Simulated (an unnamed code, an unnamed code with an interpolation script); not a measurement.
**NaTaO3 (P4/mbm): what limits a Wannier interpolation of GW**

Wanted: errors and cost of interpolated bands of NaTaO3 (P4/mbm) under coarser or faulty settings.

Main program and level: unnamed code; maximally localised Wannier functions, LDA, plane waves, PAW; PAW set soft_1.

This is a report of a sequence of runs, with most program output left out.

**1. Starting point**

The structure is tetragonal, space group P4/mbm (No. 127). Conventional cell: a = 5.550 Å, b = 5.550 Å, c = 3.933 Å, α = 90.00°, β = 90.00°, γ = 90.00°. Nearest to Na lie 12 O at 2.65 to 2.91 Å. Nearest to Ta lie 6 O at 1.97 Å. Nearest to O lie 2 Ta at 1.97 Å and 4 Na at 2.78 Å. Nearest to O lie 2 Ta at 1.97 Å and 4 Na at 2.65 to 2.91 Å. Farther neighbours and most contacts between anions are not listed.

The cell and positions come from the Crystallography Open Database and are kept as given unless a step says otherwise. Spin-orbit coupling is left out unless a step names it.

**2. Wannier model on 8×8×8**

input.yaml

```yaml
crystal:
  lattice:
    - [5.5503, 0.0, 0.0]
    - [0.0, 5.5503, 0.0]
    - [0.0, 0.0, 3.9335]
  atoms:
    - { symbol: Na, position: [0.0, 0.5, 0.5] }
    - { symbol: Na, position: [0.5, 0.0, 0.5] }
    - { symbol: Ta, position: [0.0, 0.0, 0.0] }
    - { symbol: Ta, position: [0.5, 0.5, 0.0] }
    - { symbol: O, position: [0.0, 0.0, 0.5] }
    - { symbol: O, position: [0.5, 0.5, 0.5] }
    - { symbol: O, position: [0.2741, 0.7741, 0.0] }
    - { symbol: O, position: [0.2259, 0.2741, 0.0] }
    - { symbol: O, position: [0.7259, 0.2259, 0.0] }
    - { symbol: O, position: [0.7741, 0.7259, 0.0] }
kpoints:
  mp_grid: { grid: [4, 4, 4] }
hamiltonian:
  xc: lda
  pseudopotentials: { kind: paw, paw: { folder: soft_1 }, xc_functional: pbe }
scf:
  occupations: { method: fixed }
  n_extra_bands: 64
output:
  wannier:
    kmesh: [8, 8, 8]
    projections: [{ species: O, l: p, shell: 2 }, { species: Ta, l: d, shell: 5 }]
    minimise: true
    write_hr: true
    seedname: w
    conv_tol: 1.0e-06
    max_iter: 20000
    stability_check: false
    disentanglement:
      window: [1.52, 18.68]
      frozen_window: [1.52, 11.99]
      conv_tol: 1.0e-08
```

The run is started by

```console
$ dft run input.yaml --threads 2 --pin off --max-ram 92160MiB --backend cuda --events-out ev --progress --plain --runs-dir out --devices 1 --max-vram 13GiB
```

Elapsed: 31 s, on 1 × NVIDIA H100 80GB HBM3 (shared by 6 runs) with 2 threads of AMD EPYC 7R13 (Zen 3), shared host; peak memory 1.7 GiB.

The run ended with an error after its SCF cycle had converged; no result of it is taken.

**3. Wannier model on 8×8×8**

Localised functions give a small Hamiltonian that interpolates between mesh points at no cost.

Changes to input.yaml since step 2:

```diff
@@ -35,3 +35,3 @@
     disentanglement:
-      window: [1.52, 18.68]
+      window: [1.52, 21.07]
       frozen_window: [1.52, 11.99]
```

Elapsed: 23 s, on 1 × NVIDIA H100 80GB HBM3 (shared by 6 runs) with 2 threads; peak memory 1.7 GiB.

Numbers from this step:

```
gauge-invariant spread     : 28.39 Å²
diagonal spread            : 8.35e-5 Å²
off-diagonal spread        : 0.5769 Å²
total spread               : 28.97 Å²
least projectability       : 0.3895
localisation steps         : 70
disentanglement steps      : 325
r.m.s. interpolation error : 3.36e-4 eV
r.m.s. error near the gap  : 4.92e-4 eV
```

Near the gap the model misses directly solved bands by 0.5 meV r.m.s. and by 9 meV at most in the window tested. This tests the starting bands, not the corrections carried with them.

Frozen up to 4.65 eV; above it the model need not follow the bands. The electronic bands at the labelled points (eV, zero at the valence-band top):

```
    point  band 37  band 38  band 39  band 40  band 41  band 42  band 43  band 44
        Γ    -0.74    -0.72    -0.72    -0.16     2.25     2.25     2.32     5.21
  halfway    -1.24    -0.97    -0.95    -0.31     2.72     2.80     3.17     4.78
        X    -1.29    -1.29    -0.69    -0.69     3.76     3.76     3.89     3.89
  halfway    -1.11    -1.11    -1.06    -1.06     2.83     2.83     4.76     4.76
        M    -0.83    -0.83    -0.83    -0.83     2.36     2.36     5.08     5.08
  halfway    -1.31    -0.83    -0.83    -0.59     2.31     3.79     3.84     3.86
        Γ    -0.74    -0.72    -0.72    -0.16     2.25     2.25     2.32     5.21
  halfway    -0.79    -0.60    -0.60    -0.14     2.37     3.81     3.81     5.80
        Z    -0.80    -0.12     0.00     0.00     2.42     5.21     5.21     6.32
  halfway    -1.00    -0.31    -0.19    -0.10     3.25     5.32     5.39     6.00
        R    -0.76    -0.76    -0.45    -0.45     4.71     4.71     5.73     5.73
  halfway    -1.26    -1.26    -0.16    -0.16     4.95     4.95     5.40     5.40
        A    -1.58    -1.58    -0.03    -0.03     5.15     5.15     5.26     5.26
  halfway    -0.63    -0.60    -0.58    -0.01     3.90     5.24     5.72     5.77
        Z    -0.80    -0.12     0.00     0.00     2.42     5.21     5.21     6.32
jump to X    -1.29    -1.29    -0.69    -0.69     3.76     3.76     3.89     3.89
  halfway    -0.84    -0.84    -0.58    -0.58     4.41     4.41     4.75     4.75
        R    -0.76    -0.76    -0.45    -0.45     4.71     4.71     5.73     5.73
jump to M    -0.83    -0.83    -0.83    -0.83     2.36     2.36     5.08     5.08
  halfway    -1.39    -1.39    -0.57    -0.57     3.89     3.89     5.12     5.12
        A    -1.58    -1.58    -0.03    -0.03     5.15     5.15     5.26     5.26
```

The same for Kohn-Sham, solved directly:

```
point  band 37  band 38  band 39  band 40  band 41  band 42  band 43  band 44
    Γ    -0.74    -0.72    -0.72    -0.16     2.25     2.25     2.32     4.69
    X    -1.29    -1.29    -0.69    -0.69     3.76     3.76     3.89     3.89
    M    -0.83    -0.83    -0.83    -0.83     2.36     2.36     5.08     5.08
    Γ    -0.74    -0.72    -0.72    -0.16     2.25     2.25     2.32     4.69
    Z    -0.80    -0.12     0.00     0.00     2.42     5.21     5.21     6.32
    R    -0.76    -0.76    -0.45    -0.45     4.69     4.69     5.67     5.67
    A    -1.58    -1.58    -0.03    -0.03     5.15     5.15     5.26     5.26
    Z    -0.80    -0.12     0.00     0.00     2.42     5.21     5.21     6.32
    X    -1.29    -1.29    -0.69    -0.69     3.76     3.76     3.89     3.89
    R    -0.76    -0.76    -0.45    -0.45     4.69     4.69     5.67     5.67
    M    -0.83    -0.83    -0.83    -0.83     2.36     2.36     5.08     5.08
    A    -1.58    -1.58    -0.03    -0.03     5.15     5.15     5.26     5.26
```

**4. Wannier model on 4×4×4**

Changes to input.yaml since step 3:

```diff
@@ -26,3 +26,3 @@
   wannier:
-    kmesh: [8, 8, 8]
+    kmesh: [4, 4, 4]
     projections: [{ species: O, l: p, shell: 2 }, { species: Ta, l: d, shell: 5 }]
```

It took 15 s on 1 × NVIDIA H100 80GB HBM3 (shared by 6 runs) with 2 threads; peak memory 1 GiB.

This step gave:

* gauge-invariant spread: 27.35 Å²
* diagonal spread: 7.56e-5 Å²
* off-diagonal spread: 0.6192 Å²
* total spread: 27.97 Å²
* least projectability: 0.3890
* localisation steps: 24
* disentanglement steps: 96
* r.m.s. interpolation error: 0.001552 eV
* r.m.s. error near the gap: 0.001999 eV

Near the gap the model misses directly solved bands by 2.0 meV r.m.s. and by 29 meV at most in the window tested. This tests the starting bands, not the corrections carried with them.

Frozen up to 4.65 eV; above it the model need not follow the bands. The electronic bands at the labelled points (eV, zero at the valence-band top; v1 is the highest filled band, c1 the lowest empty one):

```
    point     v4     v3     v2     v1    c1    c2    c3    c4
        Γ  -0.74  -0.72  -0.72  -0.16  2.25  2.25  2.32  5.21
  halfway  -1.24  -0.97  -0.95  -0.31  2.72  2.80  3.17  4.78
        X  -1.29  -1.29  -0.69  -0.69  3.76  3.76  3.89  3.89
  halfway  -1.11  -1.11  -1.06  -1.06  2.83  2.83  4.77  4.77
        M  -0.83  -0.83  -0.83  -0.83  2.36  2.36  5.08  5.08
  halfway  -1.31  -0.83  -0.83  -0.59  2.31  3.79  3.84  3.86
        Γ  -0.74  -0.72  -0.72  -0.16  2.25  2.25  2.32  5.21
  halfway  -0.79  -0.60  -0.60  -0.14  2.37  3.81  3.81  5.81
        Z  -0.80  -0.12   0.00   0.00  2.42  5.21  5.21  6.32
  halfway  -1.00  -0.31  -0.19  -0.10  3.25  5.32  5.39  6.01
        R  -0.76  -0.76  -0.45  -0.45  4.73  4.73  5.73  5.73
  halfway  -1.26  -1.26  -0.16  -0.16  4.97  4.97  5.40  5.40
        A  -1.58  -1.58  -0.03  -0.03  5.15  5.15  5.26  5.26
  halfway  -0.63  -0.60  -0.58  -0.01  3.90  5.24  5.73  5.77
        Z  -0.80  -0.12   0.00   0.00  2.42  5.21  5.21  6.32
jump to X  -1.29  -1.29  -0.69  -0.69  3.76  3.76  3.89  3.89
  halfway  -0.84  -0.84  -0.58  -0.58  4.41  4.41  4.76  4.76
        R  -0.76  -0.76  -0.45  -0.45  4.73  4.73  5.73  5.73
jump to M  -0.83  -0.83  -0.83  -0.83  2.36  2.36  5.08  5.08
  halfway  -1.39  -1.39  -0.57  -0.57  3.89  3.89  5.12  5.12
        A  -1.58  -1.58  -0.03  -0.03  5.15  5.15  5.26  5.26
```

The same for Kohn-Sham, solved directly:

```
point     v4     v3     v2     v1    c1    c2    c3    c4
    Γ  -0.74  -0.72  -0.72  -0.16  2.25  2.25  2.32  4.69
    X  -1.29  -1.29  -0.69  -0.69  3.76  3.76  3.89  3.89
    M  -0.83  -0.83  -0.83  -0.83  2.36  2.36  5.08  5.08
    Γ  -0.74  -0.72  -0.72  -0.16  2.25  2.25  2.32  4.69
    Z  -0.80  -0.12   0.00   0.00  2.42  5.21  5.21  6.32
    R  -0.76  -0.76  -0.45  -0.45  4.69  4.69  5.67  5.67
    A  -1.58  -1.58  -0.03  -0.03  5.15  5.15  5.26  5.26
    Z  -0.80  -0.12   0.00   0.00  2.42  5.21  5.21  6.32
    X  -1.29  -1.29  -0.69  -0.69  3.76  3.76  3.89  3.89
    R  -0.76  -0.76  -0.45  -0.45  4.69  4.69  5.67  5.67
    M  -0.83  -0.83  -0.83  -0.83  2.36  2.36  5.08  5.08
    A  -1.58  -1.58  -0.03  -0.03  5.15  5.15  5.26  5.26
```

**5. A faulty Wannier input**

Changes to input.yaml since step 4:

```diff
@@ -35,4 +35,4 @@
     disentanglement:
-      window: [1.52, 21.07]
-      frozen_window: [1.52, 11.99]
+      window: [-5.82, 13.73]
+      frozen_window: [-5.82, 4.65]
       conv_tol: 1.0e-08
```

Wall time 9.1 s (1 × NVIDIA H100 80GB HBM3 (shared by 6 runs) with 2 threads); peak memory 0.99 GiB.

The self-consistent loop converged; the step after it was not made. The program's words: output.wannier: at mesh point 0 (counted from 0) output.wannier.disentanglement.window holds 25 states for 28 functions, beside 0 of inner shells that are left out. Raise the window's top, and output.wannier.disentanglement.top_band where it is typed. No Wannier file is written

The fault put into this input: windows typed from the Fermi level.

**6. G0W0: 4×4×4 mesh, 505 empty bands, screening to 150 eV, PAW set soft_1 files**

G0W0 replaces the xc potential by the self-energy, built once from these orbitals. Only a window of levels is corrected, while the sums run over the empty bands that the input names.

This step: G0W0 on LDA, plane waves, PAW; PAW set soft_1.

input.yaml, the sections that differ from step 5:

```yaml
scf:
  occupations: { method: fixed }
gw:
  n_empty_bands: 505
  ecut_chi: 150.0
  qp_bands: [v18, c6]
  screening: { model: contour_deformation }
# crystal, kpoints, hamiltonian: as in step 5
# output: removed
```

Run time: 2.1 min. Hardware: 1 × NVIDIA H100 80GB HBM3 (shared by 6 runs) with 2 threads; peak memory 1.8 GiB; 3.6 min of CPU time.

The G0W0 gap on the mesh is 3.758 eV.

**7. G0W0: 2×2×2 mesh, 505 empty bands, screening to 150 eV, PAW set soft_1 files**

Changes to input.yaml since step 6:

```diff
@@ -17,3 +17,3 @@
 kpoints:
-  mp_grid: { grid: [4, 4, 4] }
+  mp_grid: { grid: [2, 2, 2] }
 hamiltonian:
```

Wall time 14 s (1 × NVIDIA H100 80GB HBM3 (shared by 6 runs) with 2 threads); peak memory 1.4 GiB; 17 s of CPU time.

The G0W0 gap on the mesh is 3.459 eV.

**8. G0W0: 4×4×4 mesh, 234 empty bands, screening to 90 eV, PAW set soft_1 files**

Changes to input.yaml since step 7:

```diff
@@ -17,3 +17,3 @@
 kpoints:
-  mp_grid: { grid: [2, 2, 2] }
+  mp_grid: { grid: [4, 4, 4] }
 hamiltonian:
@@ -24,4 +24,4 @@
 gw:
-  n_empty_bands: 505
-  ecut_chi: 150.0
+  n_empty_bands: 234
+  ecut_chi: 90
   qp_bands: [v18, c6]
```

The job ended after 48 s (1 × NVIDIA H100 80GB HBM3 (shared by 6 runs) with 2 threads; peak memory 1.4 GiB; 81 s of CPU time).

The G0W0 gap on the mesh is 3.701 eV.

**9. G0W0: 4×4×4 mesh, 505 empty bands, screening to 150 eV, plasmon pole, PAW set soft_1 files**

Changes to input.yaml since step 8:

```diff
@@ -24,5 +24,5 @@
 gw:
-  n_empty_bands: 234
-  ecut_chi: 90
+  n_empty_bands: 505
+  ecut_chi: 150.0
   qp_bands: [v18, c6]
-  screening: { model: contour_deformation }
+  screening: { model: godby_needs }
```

Run time: 3.7 min. Hardware: 1 × NVIDIA H100 80GB HBM3 (shared by 6 runs) with 2 threads; peak memory 3.7 GiB; 6.3 min of CPU time.

The G0W0 gap on the mesh is 3.764 eV.

**10. Interpolated results**

Times are wall times on 1 × NVIDIA H100 80GB HBM3 (shared by 6 runs) with 2 threads of AMD EPYC 7R13 (Zen 3), shared host, good to a factor of about two.

```
GW mesh  empty bands  cutoff (eV)            frequency  gap on mesh (eV)  gap over zone (eV)  direct gap (eV)  valence width (eV)  GW time
  4×4×4          505          150  contour deformation             3.758               3.758            3.925               5.752  2.1 min
  2×2×2          505          150  contour deformation             3.459               3.582            3.766               5.801     14 s
  4×4×4          234           90  contour deformation             3.701               3.701            3.873               5.764     48 s
  4×4×4          505          150         plasmon pole             3.764               3.764            3.930               6.033  3.7 min
```

**11. Outcome**

```yaml
4x4x4_mesh_505_empty_bands_screening_to_150_ev_paw_set_soft_1_files: 3.76 eV
2x2x2_mesh_505_empty_bands_screening_to_150_ev_paw_set_soft_1_files: 3.58 eV
4x4x4_mesh_234_empty_bands_screening_to_90_ev_paw_set_soft_1_files: 3.70 eV
4x4x4_mesh_505_empty_bands_screening_to_150_ev_plasmon_pole_paw_set_soft_1_files: 3.76 eV
```

**Reading.** The largest change, −0.18 eV in the gap over the zone, comes with 2×2×2 mesh, 505 empty bands, screening to 150 eV, PAW set soft_1 files. The first run is a reference, not a converged one, and where a row moves several settings no single cause can be named. Rows on another GW mesh add that mesh's corrections to the bands of the one model. With 2×2×2 mesh, 505 empty bands, screening to 150 eV, PAW set soft_1 files the gap over the zone moves by −0.18 eV and that on the mesh by −0.30 eV. With 4×4×4 mesh, 234 empty bands, screening to 90 eV, PAW set soft_1 files the gap over the zone moves by −0.06 eV and that on the mesh by −0.06 eV. With 4×4×4 mesh, 505 empty bands, screening to 150 eV, plasmon pole, PAW set soft_1 files the gap over the zone moves by +0.01 eV and that on the mesh by +0.01 eV. Gaps over the zone and on the mesh differ where an edge lies off the mesh, or where a GW run starts from another density: the starting gap over the zone is 2.251 eV, on the GW meshes it is 2.251 eV and 2.118 eV. The 4×4×4 mesh is coarse for this cell (its supercell is 16 Å along the shortest edge). The RPA ε∞ on it, from the LDA start, is 5.19 and 5.38; such meshes misread the long-range screening, most where the gap is narrow. The many-body steps are scalar-relativistic: spin-orbit coupling is not in them.

[Paths, hosts, dates, memory and timing lines, banners, echoed tables and standing remarks are left out of the program output.]

[Logs are printed without paths, hosts, clocks, repeated set-up lines and the standing remarks that a program may print on its own settings, such as how far it seeks lower states.]

[Runs of the session that timed out or met a known fault of the program may be left out.]

[Hosts, paths, dates, database ids (printed as entryN), source tags and the programs' standing remarks are cut or masked in the printed files.]
